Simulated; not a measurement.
**G0W0 on several functionals: CsSnI3 (P4/mbm)**

One-shot GW is not self-consistent; how far does the start matter for CsSnI3 (P4/mbm)?

Program: an electronic-structure code. Level of theory: G0W0 on several functionals, plane waves, PAW. Results are calculated unless marked as measured.

This is a report of a sequence of runs, with most program output left out.

In doubt: masses and optical values from hybrid runs of this build are listed as unsure (step 4), which bears on the screening that GW takes from such a start.

## Step 1: Set-up

The structure is tetragonal, space group P4/mbm (No. 127). The conventional cell has a = 8.718 Å, b = 8.718 Å, c = 6.191 Å, α = 90.00°, β = 90.00°, γ = 90.00°. Nearest to Cs lie 12 I at 4.15 to 4.60 Å. Nearest to Sn lie 6 I at 3.10 Å. I has 2 Sn at 3.10 Å and 4 Cs at 4.36 Å nearest. I has 2 Sn at 3.10 Å and 4 Cs at 4.15 to 4.60 Å nearest. Farther neighbours and most contacts between anions are not listed.

The cell and positions come from the Crystallography Open Database and are kept as given unless a step says otherwise. Spin-orbit coupling is left out unless a step names it. The default PAW set here is soft_2. Its files were made with PBE.

## Step 2: G0W0 on LDA

G0W0 replaces the xc potential by the self-energy, built once from these orbitals. Only a window of levels is corrected, while the sums run over the empty bands that the input names.

This step: G0W0 on LDA, plane waves, PAW.

Contents of input.yaml:

```yaml
crystal:
  lattice:
    - [8.7182, 0.0, 0.0]
    - [0.0, 8.7182, 0.0]
    - [0.0, 0.0, 6.1908]
  atoms:
    - { symbol: Cs, position: [0.5, 0.0, 0.0] }
    - { symbol: Cs, position: [0.0, 0.5, 0.0] }
    - { symbol: Sn, position: [0.0, 0.0, 0.5] }
    - { symbol: Sn, position: [0.5, 0.5, 0.5] }
    - { symbol: I, position: [0.0, 0.0, 0.0] }
    - { symbol: I, position: [0.5, 0.5, 0.0] }
    - { symbol: I, position: [0.7763, 0.2763, 0.5] }
    - { symbol: I, position: [0.7237, 0.7763, 0.5] }
    - { symbol: I, position: [0.2237, 0.7237, 0.5] }
    - { symbol: I, position: [0.2763, 0.2237, 0.5] }
kpoints:
  mp_grid: { grid: [2, 2, 2] }
hamiltonian:
  xc: lda
scf:
  occupations: { method: fixed }
gw:
  n_empty_bands: 1068
  ecut_chi: 100.0
  qp_bands: [v3, c3]
  qp_kpoints: band_edges
  screening: { model: contour_deformation }
```

Run with:

```sh
$ dft run input.yaml --threads 3 --pin off --max-ram 92160MiB --backend cuda --events-out ev --progress --plain --runs-dir out --devices 1 --max-vram 13GiB
```

Elapsed: 55 s, on 1 × NVIDIA H100 80GB HBM3 (shared by 6 runs) with 3 threads of AMD EPYC 7R13 (Zen 3), shared host; peak memory 4 GiB.

Numbers from this step:

```yaml
bands_summed: 1142
rpa_eps_infinity_on_this_mesh_eigenvalues: 213.2, 213.2, 379.2
plane_waves_in_the_screening_matrix: 1051
q_points_in_the_mesh: 8
g0w0_gap_on_the_mesh: 0.6847 eV
k_of_the_valence_top: 0, 0, -0.5
k_of_the_conduction_bottom: 0, 0, -0.5
starting_gap_on_the_mesh: 0.2614 eV
z_at_the_valence_top: 0.7356
z_at_the_conduction_bottom: 0.7419
least_direct_g0w0_gap_on_the_computed_points: 0.6847 eV
```

The gap on the mesh goes from 0.26 eV to 0.68 eV, a correction of +0.42 eV, though a band edge has moved to another state.

## Step 3: G0W0 on r2SCAN

One-shot GW remembers its start. Another functional's orbitals and levels show by how much.

This step: G0W0 on r2SCAN, plane waves, PAW.

input.yaml, as its differences from that of step 2:

```diff
@@ -19,3 +19,3 @@
 hamiltonian:
-  xc: lda
+  xc: r2scan
 scf:
```

The job ended after 74 s (1 × NVIDIA H100 80GB HBM3 (shared by 6 runs) with 3 threads; peak memory 5 GiB; 2.2 min of CPU time).

Numbers from this step:

```
bands summed                                 : 1142
RPA ε∞ on this mesh (eigenvalues)            : 80.81, 80.81, 84.68
plane waves in the screening matrix          : 1051
q-points in the mesh                         : 8
G0W0 gap on the mesh                         : 0.8022 eV
k of the valence top                         : 0, 0, -0.5
k of the conduction bottom                   : 0, 0, -0.5
starting gap on the mesh                     : 0.4540 eV
Z at the valence top                         : 0.7391
Z at the conduction bottom                   : 0.7426
least direct G0W0 gap on the computed points : 0.8022 eV
```

Against the run with 2×2×2 mesh, 1068 empty bands, screening to 100 eV on LDA, the gap moves by +0.12 eV, while the start moved by +0.19 eV.

## Step 4: G0W0 on HSE06

This step: G0W0 on HSE06, plane waves, PAW.

input.yaml, as its differences from that of step 3:

```diff
@@ -19,3 +19,3 @@
 hamiltonian:
-  xc: r2scan
+  xc: hse06
 scf:
```

Elapsed: 2.7 min, on 1 × NVIDIA H100 80GB HBM3 (shared by 6 runs) with 3 threads; peak memory 4.2 GiB; 3.9 min of CPU time.

This step gave:

| Item | Value |
| --- | --- |
| bands summed | 1142 |
| RPA ε∞ on this mesh (eigenvalues) | 29.33, 29.33, 31.54 |
| plane waves in the screening matrix | 1051 |
| G0W0 gap on the mesh | 0.8972 eV |
| k of the valence top | 0, 0, -0.5 |
| k of the conduction bottom | 0, 0, -0.5 |
| starting gap on the mesh | 0.7113 eV |
| least direct G0W0 gap on the computed points | 0.8972 eV |

Against the run with 2×2×2 mesh, 1068 empty bands, screening to 100 eV on r2SCAN, the gap moves by +0.09 eV, while the start moved by +0.26 eV.

## Step 5: Side by side

All on the 2×2×2 mesh with 1068 empty bands and screening to 100 eV. Times are wall times on 1 × NVIDIA H100 80GB HBM3 (shared by 6 runs) with 3 threads of AMD EPYC 7R13 (Zen 3), shared host, good to a factor of about two.

| start | starting gap (eV) | shift (eV) | G0W0 gap (eV) | RPA ε∞ (harmonic mean) | Z (valence, conduction) | time |
| --- | --- | --- | --- | --- | --- | --- |
| LDA | 0.26 | +0.42 | 0.68 | 249.62 | 0.74, 0.74 | 55 s |
| r2SCAN | 0.45 | +0.35 | 0.80 | 82.06 | 0.74, 0.74 | 74 s |
| HSE06 | 0.71 | +0.19 | 0.90 | 30.03 | 0.75, 0.75 | 2.7 min |

How the two edges are built up, in eV (the quasiparticle level is the starting level plus Σx plus Σc less Vxc):

| run | edge | start | Σx | Σc | Vxc | Z | QP |
| --- | --- | --- | --- | --- | --- | --- | --- |
| LDA | valence top | 5.05 | -16.61 | 0.44 | -16.13 | 0.74 | 5.01 |
| LDA | conduction bottom | 5.35 | -8.33 | -3.47 | -12.15 | 0.74 | 5.69 |
| r2SCAN | valence top | 5.38 | -16.57 | 0.49 | -15.78 | 0.74 | 5.08 |
| r2SCAN | conduction bottom | 5.83 | -8.23 | -3.35 | -11.62 | 0.74 | 5.88 |
| HSE06 | valence top | 5.19 | -16.52 | 0.45 | -15.88 | 0.75 | 5.00 |
| HSE06 | conduction bottom | 5.90 | -8.06 | -3.31 | -11.37 | 0.75 | 5.90 |

For a hybrid start, Vxc holds its share of exact exchange. Where G0W0 reorders the edges (LDA), the two states listed lie further apart at the start than the starting gap.

## Step 6: Outcome

```json
{
 "G0W0@LDA": "0.68 eV (start 0.26 eV)",
 "G0W0@r2SCAN": "0.80 eV (start 0.45 eV)",
 "G0W0@HSE06": "0.90 eV (start 0.71 eV)",
 "known limits": "not at the basis limit; model gap, bands may invert with spin-orbit coupling; mesh may overstate the screening; screening runs away on this mesh; no spin-orbit coupling; coarse k mesh"
}
```

In words: The starting gaps span 0.45 eV and the G0W0 gaps 0.21 eV. Between LDA and HSE06, 0.21 eV of the 0.45 eV survives, 47 %. The smallest correction, +0.19 eV, is on HSE06, the start nearest to reproducing itself. Bands and cutoff are finite, so the gap is not at the basis limit. The miss can reach some tenths of an eV and take either sign; the mesh is an error of its own. The 2×2×2 mesh is coarse for this cell (its supercell is 12 Å along the shortest edge). The RPA ε∞ on it, from the LDA start, is 213.19 and 379.24; such meshes misread the long-range screening, most where the gap is narrow. The program warns that the mesh is coarse for exact exchange, which bears on the hybrid start's gap. With atoms this heavy and so narrow a gap, spin-orbit coupling can invert the bands. These scalar-relativistic gaps are then model values, not to be set against experiment, and a spin-orbit change taken from DFT can't simply be added. For the r2SCAN and HSE06 start: The RPA ε∞ on this mesh reaches over 25; with a narrow direct gap a coarse mesh can overstate it, and the correction is then too small. For the LDA start: On this mesh the RPA ε∞ passes 90, more than nearly any semiconductor shows; a coarse mesh does this where one point with a narrow direct gap carries much weight. The screening is then too strong, and the G0W0 gap should not be taken as the material's.

[Paths, hosts, dates, memory and timing lines, banners, echoed tables and standing remarks are left out of the program output.]

[Logs are printed without paths, hosts, clocks, repeated set-up lines and the standing remarks that a program may print on its own settings, such as how far it seeks lower states.]

[Runs of the session that timed out or met a known fault of the program may be left out.]

[Cells called generated may have been cut or substituted from an entry of the Crystallography Open Database or the Materials Project.]

[Hosts, paths, dates, database ids (printed as entryN), source tags and the programs' standing remarks are cut or masked in the printed files.]
